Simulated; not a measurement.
## Preparing YF3 (Pnma) as a host crystal

Aim: the runs on the perfect crystal YF3 (Pnma) that a defect calculation needs first.

Calculated with an electronic-structure code; plane-wave PAW DFT, PBEsol; relaxation of the defect-free supercell from its symmetric sites; PAW set soft_1, in the first sound run; inputs show where later runs differ.

### 1. The starting structure

Symmetry: Pnma, No. 62, orthorhombic system. Conventional cell: a = 6.331 Å, b = 6.839 Å, c = 4.369 Å, α = 90.00°, β = 90.00°, γ = 90.00°. Nearest to Y lie 9 F at 2.28 to 2.51 Å. F has 3 Y at 2.28 to 2.30 Å nearest. Nearest to F lie 3 Y at 2.28 to 2.51 Å. Farther neighbours and most contacts between anions are not listed.

Structure file:

```xyz
32
Lattice="0.0000 6.8393 4.3693 6.3308 0.0000 4.3693 6.3308 6.8393 0.0000" Properties=species:S:1:pos:R:3 pbc="T T T"
Y    10.3250    5.1295    4.1013
Y     3.9942    5.1295    4.1013
Y     5.5020    8.5492    1.9167
Y     5.5020    8.5492    6.2860
Y     7.1596    5.1295    2.4525
Y     7.1596    5.1295    6.8218
Y     8.6674    8.5492    4.6372
Y     2.3366    8.5492    4.6372
F     1.0449    2.9878    1.6515
F     7.3758    9.8272    6.0207
F     8.4513    3.8515    3.8361
F     2.1205    3.8515    3.8361
F    10.5412    7.2712    4.9024
F     4.2103    7.2712    4.9024
F     5.2859    6.4075    2.7178
F     5.2859    6.4075    7.0871
F     3.3117    1.7098    2.5755
F     9.6425    8.5492    6.9447
F     6.1846    5.1295    4.7601
F     6.1846   11.9688    4.7601
F     6.4771    1.7098    3.9784
F     6.4771    8.5492    3.9784
F     3.0191    5.1295    1.7938
F     9.3500   11.9688    6.1631
F     7.3758    7.2712    1.6515
F     7.3758    7.2712    6.0207
F     8.4513    6.4075    3.8361
F     2.1205    6.4075    3.8361
F    10.5412    9.8272    4.9024
F     4.2103    9.8272    4.9024
F     5.2859    3.8515    2.7178
F    11.6167   10.6908    7.0871
```

### 2. Defect free supercell relaxed from its symmetric sites

This cell, the one that will hold the defects, is built from the relaxed host. Its coarser k-points can move the atoms a little, so it is relaxed from the symmetric sites, as the reference for the test of stability.

The input, pristine.symmetric/input.yaml:

```yaml
crystal:
  lattice:
    - [0.0, 6.8393299837, 4.3692566674]
    - [6.3308189389, 0.0, 4.3692566674]
    - [6.3308189389, 6.8393299837, 0.0]
  atoms:
    - { symbol: "Y", position: [0.0288840991, 0.9097978182, 0.7211159009] }
    - { symbol: "Y", position: [0.5288840991, 0.4097978182, 0.2211159009] }
    - { symbol: "Y", position: [0.4097978182, 0.0288840991, 0.8402021818] }
    - { symbol: "Y", position: [0.9097978182, 0.5288840991, 0.3402021818] }
    - { symbol: "Y", position: [0.0902021818, 0.4711159009, 0.6597978182] }
    - { symbol: "Y", position: [0.5902021818, 0.9711159009, 0.1597978182] }
    - { symbol: "Y", position: [0.4711159009, 0.5902021818, 0.7788840991] }
    - { symbol: "Y", position: [0.9711159009, 0.0902021818, 0.2788840991] }
    - { symbol: F, position: [0.3248879149, 0.0530845145, 0.1119711757] }
    - { symbol: F, position: [0.8248879149, 0.5530845145, 0.6119711757] }
    - { symbol: F, position: [0.0530845145, 0.8248879149, 0.5100563949] }
    - { symbol: F, position: [0.5530845145, 0.3248879149, 0.0100563949] }
    - { symbol: F, position: [0.2600563949, 0.8619711757, 0.8030845145] }
    - { symbol: F, position: [0.7600563949, 0.3619711757, 0.3030845145] }
    - { symbol: F, position: [0.3619711757, 0.2600563949, 0.5748879149] }
    - { symbol: F, position: [0.8619711757, 0.7600563949, 0.0748879149] }
    - { symbol: F, position: [0.1581731827, 0.4312762915, 0.0918268173] }
    - { symbol: F, position: [0.6581731827, 0.9312762915, 0.5918268173] }
    - { symbol: F, position: [0.4312762915, 0.6581731827, 0.3187237085] }
    - { symbol: F, position: [0.9312762915, 0.1581731827, 0.8187237085] }
    - { symbol: F, position: [0.0687237085, 0.8418268173, 0.1812762915] }
    - { symbol: F, position: [0.5687237085, 0.3418268173, 0.6812762915] }
    - { symbol: F, position: [0.3418268173, 0.0687237085, 0.4081731827] }
    - { symbol: F, position: [0.8418268173, 0.5687237085, 0.9081731827] }
    - { symbol: F, position: [0.1380288243, 0.2399436051, 0.9251120851] }
    - { symbol: F, position: [0.6380288243, 0.7399436051, 0.4251120851] }
    - { symbol: F, position: [0.2399436051, 0.6380288243, 0.6969154855] }
    - { symbol: F, position: [0.7399436051, 0.1380288243, 0.1969154855] }
    - { symbol: F, position: [0.4469154855, 0.6751120851, 0.9899436051] }
    - { symbol: F, position: [0.9469154855, 0.1751120851, 0.4899436051] }
    - { symbol: F, position: [0.1751120851, 0.4469154855, 0.3880288243] }
    - { symbol: F, position: [0.6751120851, 0.9469154855, 0.8880288243] }
basis:
  ecutwfc: 420
  xc_grid: 2
hamiltonian:
  xc: pbesol
  pseudopotentials: { kind: paw, paw: { folder: soft_1 }, xc_functional: pbe }
kpoints:
  mp_grid: { grid: [1, 1, 1], shift: [0.25, 0.25, 0.25] }
scf:
  occupations: { method: fermi_dirac, width: 0.01 }
  max_iter: 80
output:
  forces: true
relax:
  f_tol: 0.01
  max_steps: 60
  escape_saddle: false
checkpoint:
  write: "../pristine.symmetric.run"
  compress: false
  write_wavefunctions: false
  write_every: 100000
```

Started as:

```console
$ dft run input.yaml --threads 4 --pin off --max-ram 15073MiB --backend cpu --events-out ev --progress --plain --runs-dir out
```

Numbers of over 12 decimals in the logs are rounded to 6 here.

The program printed:

```text
[... repeated set-up lines and file paths are left out, and long positions are rounded to six places ...]
Engine: dft, aarch64-unknown-linux-gnu
Pseudopotentials: kind: paw
Pseudopotential: Y, paw, valence charge 11, recommended cutoff 420 eV (normal), soft_1/Y.paw
Pseudopotential: F, paw, valence charge 7, recommended cutoff 420 eV (normal), soft_1/F.paw
Functional definition: PBEsol
  exchange = pbesol_x
  correlation = pbesol_c
Crystal: 32 atoms, lattice volume = 378.365 Å³
Basis set: ecut = 420 eV, 7413 PW (Γ), exchange–correlation on 120×108×128 points (8 copies of the dense FFT grid, shifted against one another)
Bands: 160, of which v1, the nominal top of the filled ones, is band 128 counted from 1 (127 counted from 0)
Symmetry: 4 space group operations
k-points: 1
Non-local potential: Y, projectors of the file, l = 0: 3, l = 1: 2, l = 2: 2, l = 3: 1
Non-local potential: F, projectors of the file, l = 0: 2, l = 1: 2, l = 2: 1
PAW form: soft (Blöchl's): semilocal exchange-correlation on the pseudo side does not see the compensation charge
PAW frozen core: Y, regenerated for the run's functional, and the local potential with it (the file was generated under x = pbe(κ = 0.804, μ = 0.219515), c = pbe(β = 0.066725))
PAW frozen core: F, regenerated for the run's functional, and the local potential with it (the file was generated under x = pbe(κ = 0.804, μ = 0.219515), c = pbe(β = 0.066725))
PAW one-centre angular grid: Y, 590 points (default); XC on 64 Gauss nodes
PAW one-centre angular grid: F, 110 points (default); XC on 64 Gauss nodes
Initial density: superposition of atomic densities (chi_scale 0.1, normalization cell, long waves kept (reshape's long-wave potential 0.00 eV rms))
Initial wavefunctions: pseudopotential atomic-orbital guess
Functional: x = pbesol(κ = 0.804, μ = 0.123457), c = pbesol(β = 0.046)
SCF iter   1: F=—  HF=-49648.487863 eV  |F-HF|=—  |Δ(HF+E_count)|=         —  Δρ=1.06e-1  dr2=3.87e1  ethr=3.10e-3  ⟨swp⟩=6.0  Hψ=543  notcnv=0  defer=10
preconditioner: auto → Resta (q_TF=auto, 2.556 Å⁻¹)  ε∞=4.4  [insulator: Δε(μ)=5.577 eV  Ē_g=16.149 eV  σ=0.010 eV  W_gap=1.00  n_scr=102 (ndim 8)  ℏωp=29.6 eV  f_vac=0.000  D(μ)=0.00/eV (n_scr^D=0)  ε∞_Penn≈4.4]
SCF iter   2: F=—  HF=-49638.602697 eV  |F-HF|=—  |Δ(HF+E_count)|=    9.89e0  Δρ=3.50e-2  dr2=4.75e0  ethr=3.10e-3  ⟨swp⟩=3.0  Hψ=330  notcnv=0  defer=23
SCF iter   3: F=—  HF=-49637.647055 eV  |F-HF|=—  |Δ(HF+E_count)|=   9.56e-1  Δρ=1.52e-2  dr2=1.47e0  ethr=1.85e-3  ⟨swp⟩=3.0  Hψ=274  notcnv=0  defer=23
SCF iter   4: F=—  HF=-49637.295425 eV  |F-HF|=—  |Δ(HF+E_count)|=   3.52e-1  Δρ=4.17e-3  dr2=6.81e-2  ethr=5.72e-4  ⟨swp⟩=3.0  Hψ=283  notcnv=0  defer=23
SCF iter   5: F=—  HF=-49637.314045 eV  |F-HF|=—  |Δ(HF+E_count)|=   1.86e-2  Δρ=2.80e-3  dr2=1.78e-2  ethr=2.66e-5  ⟨swp⟩=3.0  Hψ=254  notcnv=0  defer=23
SCF iter   6: F=—  HF=-49637.311462 eV  |F-HF|=—  |Δ(HF+E_count)|=   2.58e-3  Δρ=6.46e-4  dr2=1.13e-3  ethr=6.96e-6  ⟨swp⟩=3.0  Hψ=252  notcnv=0  defer=23
SCF iter   7: F=—  HF=-49637.312581 eV  |F-HF|=—  |Δ(HF+E_count)|=   1.12e-3  Δρ=1.25e-4  dr2=6.85e-5  ethr=4.40e-7  ⟨swp⟩=2.0  Hψ=321  notcnv=0  defer=23
SCF iter   8: F=—  HF=-49637.312647 eV  |F-HF|=—  |Δ(HF+E_count)|=   6.54e-5  Δρ=3.45e-5  dr2=5.08e-6  ethr=2.68e-8  ⟨swp⟩=2.0  Hψ=207  notcnv=0  defer=23
SCF iter   9: F=-49637.312649 eV  HF=-49637.312650 eV  |F-HF|=3.12e-7  |Δ(HF+E_count)|=   3.27e-6  Δρ=1.54e-5  dr2=5.39e-7  ethr=9.77e-10  ⟨swp⟩=4.0  Hψ=492  notcnv=0
SCF 1 converged in 9 iterations: F = -49637.312649 eV  dr2 = 5.39e-7
  greatest PAW one-centre occupation: 0.993 electrons in one spin orbital (limit 2), on the Y atom at site 7 (counted from 0), in its partial waves of l = 0
relax step   1: F+E_penalty+E_count = -49637.31264948 eV  Δ(F+E_penalty+E_count) = +0.000e0 eV  max|allowed force component| = 2.759e-2 eV/Å  Δτ_max = 0.0000 Å  (9 SCF iters, dr2 threshold 2.50e-6 eV, accepted)
[... the SCF cycles and remarks between the steps are left out from here to the last step ...]
relax step   2: F+E_penalty+E_count = -49637.31313366 eV  Δ(F+E_penalty+E_count) = -4.842e-4 eV  max|allowed force component| = 1.154e-2 eV/Å  Δτ_max = 0.0041 Å  (5 SCF iters, accepted)
SCF iter   1: F=—  HF=-49637.313154 eV  |F-HF|=—  |Δ(HF+E_count)|=         —  Δρ=1.31e-4  dr2=3.47e-5  ethr=1.13e-7  ⟨swp⟩=2.0  Hψ=308  notcnv=0  defer=23
SCF iter   2: F=—  HF=-49637.313255 eV  |F-HF|=—  |Δ(HF+E_count)|=   1.01e-4  Δρ=6.43e-5  dr2=7.75e-6  ethr=1.36e-8  ⟨swp⟩=2.0  Hψ=255  notcnv=0  defer=23
SCF iter   3: F=—  HF=-49637.313253 eV  |F-HF|=—  |Δ(HF+E_count)|=   1.62e-6  Δρ=9.37e-6  dr2=2.06e-7  ethr=3.03e-9  ⟨swp⟩=3.0  Hψ=325  notcnv=0  defer=23
SCF iter   4: F=-49637.313253 eV  HF=-49637.313253 eV  |F-HF|=7.30e-8  |Δ(HF+E_count)|=   2.10e-8  Δρ=6.41e-6  dr2=9.13e-8  ethr=3.91e-11  ⟨swp⟩=4.0  Hψ=491  notcnv=0
SCF 3 converged in 4 iterations: F = -49637.313253 eV  dr2 = 9.13e-8
relax step   3: F+E_penalty+E_count = -49637.31325323 eV  Δ(F+E_penalty+E_count) = -1.196e-4 eV  max|allowed force component| = 5.337e-3 eV/Å  Δτ_max = 0.0013 Å  (4 SCF iters, accepted)
SCF converged after 4 iterations
Free energy (F): -49637.313253 eV
Harris-Foulkes:  -49637.313253 eV  (|F-HF|=7.30e-8)
Internal energy: -49637.313253 eV  (E = F + TS)
E sigma→0 (E₀):  -49637.313253 eV
Fermi energy:    9.553427 eV
--- Per-component energies (eV) ---
  E_band       = -1271.339040
  E_kinetic    = 7278.741692
  E_local      = -16335.713284  (includes V_loc(G=0)·N_el)
  E_nonlocal   = 2313.781367
  E_hartree    = 5768.757904
  E_xc         = -3255.994602
  E_vxc        = -4012.111543  (∫ρ·V_xc dr)
  E_paw        = -26861.073700  (= ΣΔE_a)
  E_vpaw       = -2053.563499  (= ΣTr[D̂ρ^β])
  E_aug_tail   = 0.017004  (compensation charges beyond the density's cutoff)
  E_ewald      = -18548.038445
  E_core_change = 2.208810  (= ΣΔE_core)
  E_smearing   = -0.000000  (= −TS)
  E_closure    = -0.000000  (closes the sum)
  Σ components = -49637.313253   (vs F -49637.313253, Δ=0.00e0)
--- Forces (eV/Å), atoms counted from 1 ---
  atom   1  Y     -0.00006496     0.00222719    -0.00135107
  atom   2  Y     -0.00006496     0.00222719    -0.00135107
  atom   3  Y      0.00533741     0.00335465     0.00443211
  atom   4  Y      0.00533741     0.00335465     0.00443211
  atom   5  Y     -0.00533741    -0.00335465    -0.00443211
  atom   6  Y     -0.00533741    -0.00335465    -0.00443211
  atom   7  Y      0.00006496    -0.00222719     0.00135107
  atom   8  Y      0.00006496    -0.00222719     0.00135107
  atom   9  F     -0.00152565     0.00249657     0.00178699
  atom  10  F     -0.00152565     0.00249657     0.00178699
  atom  11  F      0.00061879    -0.00124743    -0.00080264
  atom  12  F      0.00061879    -0.00124743    -0.00080264
  atom  13  F     -0.00202508    -0.00420506    -0.00270938
  atom  14  F     -0.00202508    -0.00420506    -0.00270938
  atom  15  F      0.00006869    -0.00134290     0.00187008
  atom  16  F      0.00006869    -0.00134290     0.00187008
  atom  17  F     -0.00024511    -0.00021953    -0.00041610
  atom  18  F     -0.00024511    -0.00021953    -0.00041610
  atom  19  F      0.00102403     0.00020878     0.00278359
  atom  20  F      0.00102403     0.00020878     0.00278359
  atom  21  F     -0.00102403    -0.00020878    -0.00278359
  atom  22  F     -0.00102403    -0.00020878    -0.00278359
  atom  23  F      0.00024511     0.00021953     0.00041610
  atom  24  F      0.00024511     0.00021953     0.00041610
  atom  25  F     -0.00006869     0.00134290    -0.00187008
  atom  26  F     -0.00006869     0.00134290    -0.00187008
  atom  27  F      0.00202508     0.00420506     0.00270938
  atom  28  F      0.00202508     0.00420506     0.00270938
  atom  29  F     -0.00061879     0.00124743     0.00080264
  atom  30  F     -0.00061879     0.00124743     0.00080264
  atom  31  F      0.00152565    -0.00249657    -0.00178699
  atom  32  F      0.00152565    -0.00249657    -0.00178699
  max |Σ_I F_I| component: 2.17e-18 eV/Å
--- Relaxed structure (3 steps of the walk, 3 accepted, 0 SCFs on fresh bases) ---
  F+E_penalty+E_count = -49637.31325323 eV   max|allowed force component| = 5.337e-3 eV/Å
  atoms:
    - { symbol: Y, position: [0.029046, 0.909862, 0.721046] }
    - { symbol: Y, position: [0.529046, 0.409862, 0.221046] }
    - { symbol: Y, position: [0.409878, 0.029013, 0.840270] }
    - { symbol: Y, position: [0.909878, 0.529013, 0.340270] }
    - { symbol: Y, position: [0.090122, 0.470987, 0.659730] }
    - { symbol: Y, position: [0.590122, 0.970987, 0.159730] }
    - { symbol: Y, position: [0.470954, 0.590138, 0.778954] }
    - { symbol: Y, position: [0.970954, 0.090138, 0.278954] }
    - { symbol: F, position: [0.324828, 0.053065, 0.111936] }
    - { symbol: F, position: [0.824828, 0.553065, 0.611936] }
    - { symbol: F, position: [0.053690, 0.824949, 0.509820] }
    - { symbol: F, position: [0.553690, 0.324949, 0.009820] }
    - { symbol: F, position: [0.260032, 0.861959, 0.803145] }
    - { symbol: F, position: [0.760032, 0.361959, 0.303145] }
    - { symbol: F, position: [0.361455, 0.260061, 0.574868] }
    - { symbol: F, position: [0.861455, 0.760061, 0.074868] }
    - { symbol: F, position: [0.157909, 0.431287, 0.092100] }
    - { symbol: F, position: [0.657909, 0.931287, 0.592100] }
    - { symbol: F, position: [0.431262, 0.658324, 0.318747] }
    - { symbol: F, position: [0.931262, 0.158324, 0.818747] }
    - { symbol: F, position: [0.068738, 0.841676, 0.181253] }
    - { symbol: F, position: [0.568738, 0.341676, 0.681253] }
    - { symbol: F, position: [0.342091, 0.068713, 0.407900] }
    - { symbol: F, position: [0.842091, 0.568713, 0.907900] }
    - { symbol: F, position: [0.138545, 0.239939, 0.925132] }
    - { symbol: F, position: [0.638545, 0.739939, 0.425132] }
    - { symbol: F, position: [0.239968, 0.638041, 0.696855] }
    - { symbol: F, position: [0.739968, 0.138041, 0.196855] }
    - { symbol: F, position: [0.446310, 0.675051, 0.990180] }
    - { symbol: F, position: [0.946310, 0.175051, 0.490180] }
    - { symbol: F, position: [0.175172, 0.446935, 0.388064] }
    - { symbol: F, position: [0.675172, 0.946935, 0.888064] }
```

Run time: 4.8 s. Hardware: 4 threads of Arm Neoverse V1, shared host; peak memory 0.68 GiB.

No atom moved by 0.005 Å in the relaxation.

(Continued in part 2 of 2.)

[Logs are printed without paths, hosts, clocks, repeated set-up lines and the standing remarks that a program may print on its own settings, such as how far it seeks lower states.]

[Hosts, paths, dates, database ids (printed as entryN), source tags and the programs' standing remarks are cut or masked in the printed files.]

[Runs of the host that timed out are not shown.]

[For some hosts the program warned that the k-mesh of the response run may be too coarse for force constants and the static dielectric constant; such warnings are not always shown.]
